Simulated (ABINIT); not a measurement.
# GeS (Pnma): changed settings of a GW run in ABINIT, part 2 of 2

Aim: change inputs of a GW run on GeS (Pnma) and see what moves.

ABINIT 10.8.3; PBE and many-body steps on it, plane waves. Known limits of the many-body steps: not at the basis limit; no spin-orbit coupling; coarse k mesh.

So far. Step 3 (Base): The gap on the mesh goes from 1.13 eV to 1.62 eV, a correction of +0.49 eV. Step 5 (No symmetry in the self-energy): Against G0W0 in ABINIT (1×2×2 mesh, 111 bands, screening to 87.1 eV, Godby-Needs plasmon pole), the gap moves by +0.000 eV.

## Step 6: Scissors in G

Level of this step: G0W0 on PBE, plane waves, norm-conserving pseudopotentials (ABINIT).

File run.abi:

```
acell 3*1.0 Angstrom
rprim 
  10.481000000000 0.000000000000 0.000000000000
  0.000000000000 3.646000000000 0.000000000000
  0.000000000000 0.000000000000 4.299000000000
ntypat 2
znucl 32 16
natom 8
typat 1 1 1 1 2 2 2 2
xred 
  0.122100000000 0.250000000000 0.127700000000
  0.377900000000 0.750000000000 0.627700000000
  0.622100000000 0.250000000000 0.372300000000
  0.877900000000 0.750000000000 0.872300000000
  0.849500000000 0.250000000000 0.502300000000
  0.650500000000 0.750000000000 0.002300000000
  0.349500000000 0.250000000000 0.997700000000
  0.150500000000 0.750000000000 0.497700000000
pp_dirpath "pseudos"
pseudos "Ge.upf, S.upf"
ecut 56
ngkpt 1 2 2
nshiftk 1
shiftk 0 0 0
kptopt 1
chksymbreak 0
istwfk *1
occopt 1
irdwfk 1
optdriver 4
nband 111
gwcalctyp 0
ecutsigx 56
symsigma 1
nkptgw 1
kptgw 
  0.0000000000 0.0000000000 0.0000000000
bdgw 
  55 58
ecuteps 3.2
irdscr 1
ppmodel 1
mbpt_sciss 0.5 eV
indata_prefix "in"
outdata_prefix "out"
tmpdata_prefix "tmp"
```

Launch:

```
$ OMP_NUM_THREADS=1 mpirun -n 4 abinit run.abi > log
```

Log:

```text
.Version 10.8.3 of ABINIT. v10.8.2 released Aug 2026.

 Symmetries : space group Pn m a (# 62); Bravais oP (primitive ortho.)
[... echo of the input left out ...]
== DATASET  1 ==================================================================
-   mpi_nproc: 4, omp_nthreads: 1 (-1 if OMP is not activated)

--- !DatasetInfo
iteration_state: {dtset: 1, }
dimensions: {natom: 8, nkpt: 4, mband: 111, nsppol: 1, nspinor: 1, nspden: 1, mpw: 22228, }
cutoff_energies: {ecut:  56.0, pawecutdg:  -1.0, }
electrons: {nelect:   1.12000000E+02, charge:   0.00000000E+00, occopt:   1.00000000E+00, tsmear:   1.00000000E-02, }

 SIGMA: Calculation of the GW corrections

 Based on a program developped by R.W. Godby, V. Olevano, G. Onida, and L. Reining.
 Incorporated in ABINIT by V. Olevano, G.-M. Rignanese, and M. Torrent.
.Using double precision arithmetic ; gwpc =  8

[... cell and pseudopotentials left out ...]
--------------------------------------------------------------------------------

 ==== K-mesh for the wavefunctions ====
 Number of points in the irreducible wedge :     4
[... list of points left out ...]
 Together with  8 symmetry operations and time-reversal symmetry
 yields     4 points in the full Brillouin Zone.

 ==== Q-mesh for screening function ====
 Number of points in the irreducible wedge :     4
[... list of points left out ...]
 Together with  8 symmetry operations and time-reversal symmetry
 yields     4 points in the full Brillouin Zone.

 vcoul_init : cutoff-mode = AUXILIARY_FUNCTION
 q-points for optical limit:   1
     1)      0.000010    0.000020    0.000030
 setmesh: FFT mesh size selected  =   144x   50x   60
          total number of points  =       432000

 Number of electrons calculated from density =  112.0000; Expected =  112.0000
[...]
number of q-points in IBZ                           4
 number of symmetry operations                       8
 number of k-points in BZ                            4
 number of q-points in BZ                            4
 number of frequencies for dSigma/dE                 9
 frequency step for dSigma/dE [eV]                0.25
 number of omega for Sigma on real axis              0
 max omega for Sigma on real axis  [eV]           0.00
 zcut for avoiding poles [eV]                     0.10
 scissor energy [eV]                              0.50

 EPSILON^-1 parameters (SCR file):
 dimension of the eps^-1 matrix on file            309
 dimension of the eps^-1 matrix used               309
 number of plane-waves for wavefunctions         22179
 number of bands                                   111
 number of q-points in IBZ                           4
 number of frequencies                               2
 number of real frequencies                          1
 number of imag frequencies                          1

 matrix elements of self-energy operator (all in [eV])

 Perturbative Calculation

--- !SelfEnergy_ee
iteration_state: {dtset: 1, }
kpoint     : [   0.000,    0.000,    0.000, ]
spin       : 1
KS_gap     :    1.130
QP_gap     :    1.675
Delta_QP_KS:    0.545
data: !SigmaeeData |
     Band     E0 <VxcDFT>   SigX SigC(E0)      Z dSigC/dE  Sig(E)    E-E0       E
       55   4.585 -12.826 -15.426   2.812   0.773  -0.294 -12.662   0.164   4.749
       56   5.425 -13.496 -15.638   2.542   0.774  -0.291 -13.186   0.310   5.735
       57   6.555 -11.373  -7.283  -3.144   0.795  -0.257 -10.518   0.855   7.410
       58   8.006 -11.092  -6.673  -3.477   0.791  -0.265 -10.242   0.850   8.856

== END DATASET(S) ==============================================================
================================================================================

 -outvars: echo values of variables after computation  --------
           etotal      0.0000000000E+00
            nband         111
             nkpt           4
          spgroup          62
 [... the other variables as echoed above ...]

 Calculation completed.
```

Elapsed: 9.8 s, on 4 MPI ranks of Arm Neoverse V1, shared host; peak memory 2.1 GiB.

Numbers from this step:

```
G0W0 gap on the points computed              : 1.675 eV
starting gap on the mesh                     : 1.130 eV
k of the valence top                         : 0, 0, 0
k of the conduction bottom                   : 0, 0, 0
Z at the valence top                         : 0.774
Z at the conduction bottom                   : 0.795
least direct G0W0 gap on the computed points : 1.675 eV
```

## Step 7: Smaller part of the screening matrix

Edit run.abi of step 6 so:

```diff
@@ -39,6 +39,5 @@
   55 58
-ecuteps 3.2
+ecuteps 0.8
 irdscr 1
 ppmodel 1
-mbpt_sciss 0.5 eV
 indata_prefix "in"
```

Log:

```text
.Version 10.8.3 of ABINIT. v10.8.2 released Aug 2026.

 Symmetries : space group Pn m a (# 62); Bravais oP (primitive ortho.)
[... echo of the input left out ...]
== DATASET  1 ==================================================================
-   mpi_nproc: 4, omp_nthreads: 1 (-1 if OMP is not activated)

--- !DatasetInfo
iteration_state: {dtset: 1, }
dimensions: {natom: 8, nkpt: 4, mband: 111, nsppol: 1, nspinor: 1, nspden: 1, mpw: 22228, }
cutoff_energies: {ecut:  56.0, pawecutdg:  -1.0, }
electrons: {nelect:   1.12000000E+02, charge:   0.00000000E+00, occopt:   1.00000000E+00, tsmear:   1.00000000E-02, }

 SIGMA: Calculation of the GW corrections

 Based on a program developped by R.W. Godby, V. Olevano, G. Onida, and L. Reining.
 Incorporated in ABINIT by V. Olevano, G.-M. Rignanese, and M. Torrent.
.Using double precision arithmetic ; gwpc =  8

[... cell and pseudopotentials left out ...]
--------------------------------------------------------------------------------

 ==== K-mesh for the wavefunctions ====
 Number of points in the irreducible wedge :     4
[... list of points left out ...]
 Together with  8 symmetry operations and time-reversal symmetry
 yields     4 points in the full Brillouin Zone.

 ==== Q-mesh for screening function ====
 Number of points in the irreducible wedge :     4
[... list of points left out ...]
 Together with  8 symmetry operations and time-reversal symmetry
 yields     4 points in the full Brillouin Zone.

 vcoul_init : cutoff-mode = AUXILIARY_FUNCTION
 q-points for optical limit:   1
     1)      0.000010    0.000020    0.000030
 setmesh: FFT mesh size selected  =   144x   50x   60
          total number of points  =       432000

 Number of electrons calculated from density =  112.0000; Expected =  112.0000
[...]
number of k-points in IBZ                           4
 number of q-points in IBZ                           4
 number of symmetry operations                       8
 number of k-points in BZ                            4
 number of q-points in BZ                            4
 number of frequencies for dSigma/dE                 9
 frequency step for dSigma/dE [eV]                0.25
 number of omega for Sigma on real axis              0
 max omega for Sigma on real axis  [eV]           0.00
 zcut for avoiding poles [eV]                     0.10

 EPSILON^-1 parameters (SCR file):
 dimension of the eps^-1 matrix on file            309
 dimension of the eps^-1 matrix used                43
 number of plane-waves for wavefunctions         22179
 number of bands                                   111
 number of q-points in IBZ                           4
 number of frequencies                               2
 number of real frequencies                          1
 number of imag frequencies                          1

 matrix elements of self-energy operator (all in [eV])

 Perturbative Calculation

--- !SelfEnergy_ee
iteration_state: {dtset: 1, }
kpoint     : [   0.000,    0.000,    0.000, ]
spin       : 1
KS_gap     :    1.130
QP_gap     :    1.509
Delta_QP_KS:    0.379
data: !SigmaeeData |
     Band     E0 <VxcDFT>   SigX SigC(E0)      Z dSigC/dE  Sig(E)    E-E0       E
       55   4.585 -12.826 -15.426   2.774   0.792  -0.263 -12.688   0.138   4.723
       56   5.425 -13.496 -15.638   2.545   0.795  -0.257 -13.176   0.320   5.745
       57   6.555 -11.373  -7.283  -3.222   0.805  -0.242 -10.674   0.699   7.254
       58   8.006 -11.092  -6.673  -3.468   0.802  -0.247 -10.329   0.763   8.769

== END DATASET(S) ==============================================================
================================================================================

 -outvars: echo values of variables after computation  --------
           etotal      0.0000000000E+00
            nband         111
             nkpt           4
          spgroup          62
 [... the other variables as echoed above ...]

 Calculation completed.
```

It took 7.8 s on 4 MPI ranks; peak memory 2 GiB.

Numbers from this step:

* G0W0 gap on the points computed: 1.509 eV
* starting gap on the mesh: 1.130 eV
* k of the valence top: 0, 0, 0
* k of the conduction bottom: 0, 0, 0
* Z at the valence top: 0.795
* Z at the conduction bottom: 0.805
* least direct G0W0 gap on the computed points: 1.509 eV

## Step 8: Screening cutoff above the file's

Edit run.abi of step 7 so:

```diff
@@ -39,3 +39,3 @@
   55 58
-ecuteps 0.8
+ecuteps 12.8
 irdscr 1
```

Log:

```text
.Version 10.8.3 of ABINIT. v10.8.2 released Aug 2026.

 Symmetries : space group Pn m a (# 62); Bravais oP (primitive ortho.)
[... echo of the input left out ...]
== DATASET  1 ==================================================================
-   mpi_nproc: 4, omp_nthreads: 1 (-1 if OMP is not activated)

--- !DatasetInfo
iteration_state: {dtset: 1, }
dimensions: {natom: 8, nkpt: 4, mband: 111, nsppol: 1, nspinor: 1, nspden: 1, mpw: 22228, }
cutoff_energies: {ecut:  56.0, pawecutdg:  -1.0, }
electrons: {nelect:   1.12000000E+02, charge:   0.00000000E+00, occopt:   1.00000000E+00, tsmear:   1.00000000E-02, }

 SIGMA: Calculation of the GW corrections

 Based on a program developped by R.W. Godby, V. Olevano, G. Onida, and L. Reining.
 Incorporated in ABINIT by V. Olevano, G.-M. Rignanese, and M. Torrent.
.Using double precision arithmetic ; gwpc =  8

[... cell and pseudopotentials left out ...]
--------------------------------------------------------------------------------

 ==== K-mesh for the wavefunctions ====
 Number of points in the irreducible wedge :     4
[... list of points left out ...]
 Together with  8 symmetry operations and time-reversal symmetry
 yields     4 points in the full Brillouin Zone.

 ==== Q-mesh for screening function ====
 Number of points in the irreducible wedge :     4
[... list of points left out ...]
 Together with  8 symmetry operations and time-reversal symmetry
 yields     4 points in the full Brillouin Zone.

 vcoul_init : cutoff-mode = AUXILIARY_FUNCTION
 q-points for optical limit:   1
     1)      0.000010    0.000020    0.000030
 setmesh: FFT mesh size selected  =   144x   50x   60
          total number of points  =       432000

 Number of electrons calculated from density =  112.0000; Expected =  112.0000
[...]
number of k-points in IBZ                           4
 number of q-points in IBZ                           4
 number of symmetry operations                       8
 number of k-points in BZ                            4
 number of q-points in BZ                            4
 number of frequencies for dSigma/dE                 9
 frequency step for dSigma/dE [eV]                0.25
 number of omega for Sigma on real axis              0
 max omega for Sigma on real axis  [eV]           0.00
 zcut for avoiding poles [eV]                     0.10

 EPSILON^-1 parameters (SCR file):
 dimension of the eps^-1 matrix on file            309
 dimension of the eps^-1 matrix used               309
 number of plane-waves for wavefunctions         22179
 number of bands                                   111
 number of q-points in IBZ                           4
 number of frequencies                               2
 number of real frequencies                          1
 number of imag frequencies                          1

 matrix elements of self-energy operator (all in [eV])

 Perturbative Calculation

--- !SelfEnergy_ee
iteration_state: {dtset: 1, }
kpoint     : [   0.000,    0.000,    0.000, ]
spin       : 1
KS_gap     :    1.130
QP_gap     :    1.620
Delta_QP_KS:    0.490
data: !SigmaeeData |
     Band     E0 <VxcDFT>   SigX SigC(E0)      Z dSigC/dE  Sig(E)    E-E0       E
       55   4.585 -12.826 -15.426   2.780   0.772  -0.296 -12.688   0.139   4.724
       56   5.425 -13.496 -15.638   2.506   0.773  -0.294 -13.215   0.281   5.706
       57   6.555 -11.373  -7.283  -3.119   0.794  -0.259 -10.602   0.771   7.326
       58   8.006 -11.092  -6.673  -3.456   0.789  -0.267 -10.331   0.761   8.767

== END DATASET(S) ==============================================================
================================================================================

 -outvars: echo values of variables after computation  --------
           etotal      0.0000000000E+00
            nband         111
             nkpt           4
          spgroup          62
 [... the other variables as echoed above ...]

 Calculation completed.
```

The job ended after 9.9 s (4 MPI ranks; peak memory 2 GiB).

The run ended normally, though the input holds a fault or crude settings.

The fault put into this input: screening cutoff above the file's. It printed a gap of 1.62 eV, the value of the sound run: the program fell back on what its files hold, so an unchanged gap is no proof of convergence.

## Step 9: A keyword of another program

Edit run.abi of step 8 so:

```diff
@@ -39,5 +39,6 @@
   55 58
-ecuteps 12.8
+ecuteps 3.2
 irdscr 1
 ppmodel 1
+nomega 100
 indata_prefix "in"
```

Log:

```text
.Version 10.8.3 of ABINIT. v10.8.2 released Aug 2026.

 Symmetries : space group Pn m a (# 62); Bravais oP (primitive ortho.)
================================================================================
 Values of the parameters that define the memory need of the present run
     intxc =       0    ionmov =       0      iscf =       7    lmnmax =       6
     lnmax =       6     mgfft =     135  mpssoang =       3    mqgrid =    6673
     natom =       8  nloc_mem =       1    nspden =       1   nspinor =       1
    nsppol =       1      nsym =       8    n1xccc =    2501    ntypat =       2
    occopt =       1   xclevel =       2
-    mband =         111        mffmem =           1         mkmem =           1
       mpw =       22228          nfft =      388800          nkpt =           4
================================================================================
  Rough estimation (10% accuracy) of disk space for files :
================================================================================

--------------------------------------------------------------------------------
------------- Echo of variables that govern the present computation ------------
--------------------------------------------------------------------------------
 -outvars: echo values of preprocessed input variables --------
            acell      1.8897261259E+00  1.8897261259E+00  1.8897261259E+00 Bohr

             bdgw          55      58
      chksymbreak           0
             ecut      5.60000000E+01 Hartree
          ecuteps      3.20000000E+00 Hartree
         ecutsigx      5.60000000E+01 Hartree
          ecutwfn      5.60000000E+01 Hartree
-          fftalg         312
           irdscr           1
           irdwfk           1

              ixc     -101130
[...]
npweps         309
          npwsigx       22179
           npwwfn       22179
             nsym           8
           ntypat           2
              occ      2.000000  2.000000  2.000000  2.000000  2.000000  2.000000
                       2.000000  2.000000  2.000000  2.000000  2.000000  2.000000
                       2.000000  2.000000  2.000000  2.000000  2.000000  2.000000
                       2.000000  2.000000  2.000000  2.000000  2.000000  2.000000
[...]
2.000000  2.000000  2.000000  2.000000  2.000000  2.000000
   [... 8 further rows ...]
                       0.000000  0.000000  0.000000  0.000000  0.000000  0.000000
[...]
optdriver           4
            rprim      1.0481000000E+01  0.0000000000E+00  0.0000000000E+00
[...]
spgroup          62

             xred      1.2210000000E-01  2.5000000000E-01  1.2770000000E-01
[...]
3.4950000000E-01  2.5000000000E-01  9.9770000000E-01
                       1.5050000000E-01  7.5000000000E-01  4.9770000000E-01
            znucl       32.00000   16.00000

================================================================================

 chkinp: Checking input parameters for consistency.

--- !ERROR
message: |
    Found token: `NOMEGA` in the input file.
    This name is not one of the registered input variable names (see
    Action: check your input file. Perhaps you mistyped the input variable,
    or specified "img", although this was not permitted for this input variable.

--- !ERROR
message: |
    Found token: `NOMEGA` in the input file.
    This name is not one of the registered input variable names (see
    Action: check your input file. Perhaps you mistyped the input variable,
    or specified "img", although this was not permitted for this input variable.

--- from the log ---
Found token: `NOMEGA` in the input file.
    This name is not one of the registered input variable names (see
    Action: check your input file. Perhaps you mistyped the input variable,
    or specified "img", although this was not permitted for this input variable.
```

Elapsed: 0.76 s, on 4 MPI ranks; peak memory 0.05 GiB.

The run stopped with an error after 0.76 s.

The program's words: Found token: `NOMEGA` in the input file. This name is not one of the registered input variable names (see Action: check your input file. Perhaps you mistyped the input variable, or specified "img", although this was not permitted for this input variable.

The fault put into this input: a keyword of another program.

## Step 10: Side by side

Times are wall times on 4 MPI ranks of Arm Neoverse V1, shared host, good to a factor of about two. A run's time includes the screening step that it read.

| run | mesh | bands | screening cutoff (eV) | DFT gap (eV) | gap on the mesh (eV) | direct (eV) | ε∞ used | time |
| --- | --- | --- | --- | --- | --- | --- | --- | --- |
| base | 1×2×2 | 111 | 87.1 | 1.130 | 1.620 | 1.620 | 12.83 | 1.8 min |
| exchange cutoff | 1×2×2 | 111 | 87.1 | 1.130 | 1.696 | 1.696 | 12.83 | 1.8 min |
| no symmetry in the self-energy | 1×2×2 | 111 | 87.1 | 1.130 | 1.620 | 1.620 | 12.83 | 1.8 min |
| scissors in G | 1×2×2 | 111 | 87.1 | 1.130 | 1.675 | 1.675 | 12.83 | 1.8 min |
| smaller part of the screening matrix | 1×2×2 | 111 | 21.8 | 1.130 | 1.509 | 1.509 | 12.83 | 1.8 min |

## Step 11: Outcome

- base: 1.620 eV
- exchange cutoff: 1.696 eV
- no symmetry in the self-energy: 1.620 eV
- scissors in G: 1.675 eV
- smaller part of the screening matrix: 1.509 eV
- known limits: not at the basis limit; no spin-orbit coupling; coarse k mesh

What this shows: Exchange cutoff: +0.076 eV against base (keys changed: ecutsigx). No symmetry in the self-energy: no change against base (keys changed: symsigma). Scissors in G: +0.055 eV against base (keys changed: mbpt_sciss). Smaller part of the screening matrix: −0.111 eV against base (keys changed: ecuteps). Bands and cutoff are finite, so the gap is not at the basis limit. The miss can reach some tenths of an eV and take either sign; the mesh is an error of its own. In the G0W0 runs levels were corrected at 1 k point alone, so a gap called «on the mesh» is the least over those, and an edge elsewhere would be missed. The 1×2×2 mesh is coarse for this cell, which bears on the long-range parts of exchange and screening. The many-body steps are scalar-relativistic: spin-orbit coupling is not in them.

[Paths, hosts, dates, memory and timing lines, banners, echoed tables and standing remarks are left out of the program output.]

[Logs are printed without paths, hosts, clocks, repeated set-up lines and the standing remarks that a program may print on its own settings, such as how far it seeks lower states.]

[Runs of the session that timed out or met a known fault of the program may be left out.]

[Hosts, paths, dates, database ids (printed as entryN), source tags and the programs' standing remarks are cut or masked in the printed files.]

[G0W0 gaps are taken among the corrected bands and points alone; a level outside them can change the order at an edge.]

[Where the unnamed code stands beside ABINIT at settings called matched, ABINIT's density can come from a denser mesh and the files from another edition; pairs whose starting gaps differed by over 0.03 eV were left out, so agreement reads better than it is.]
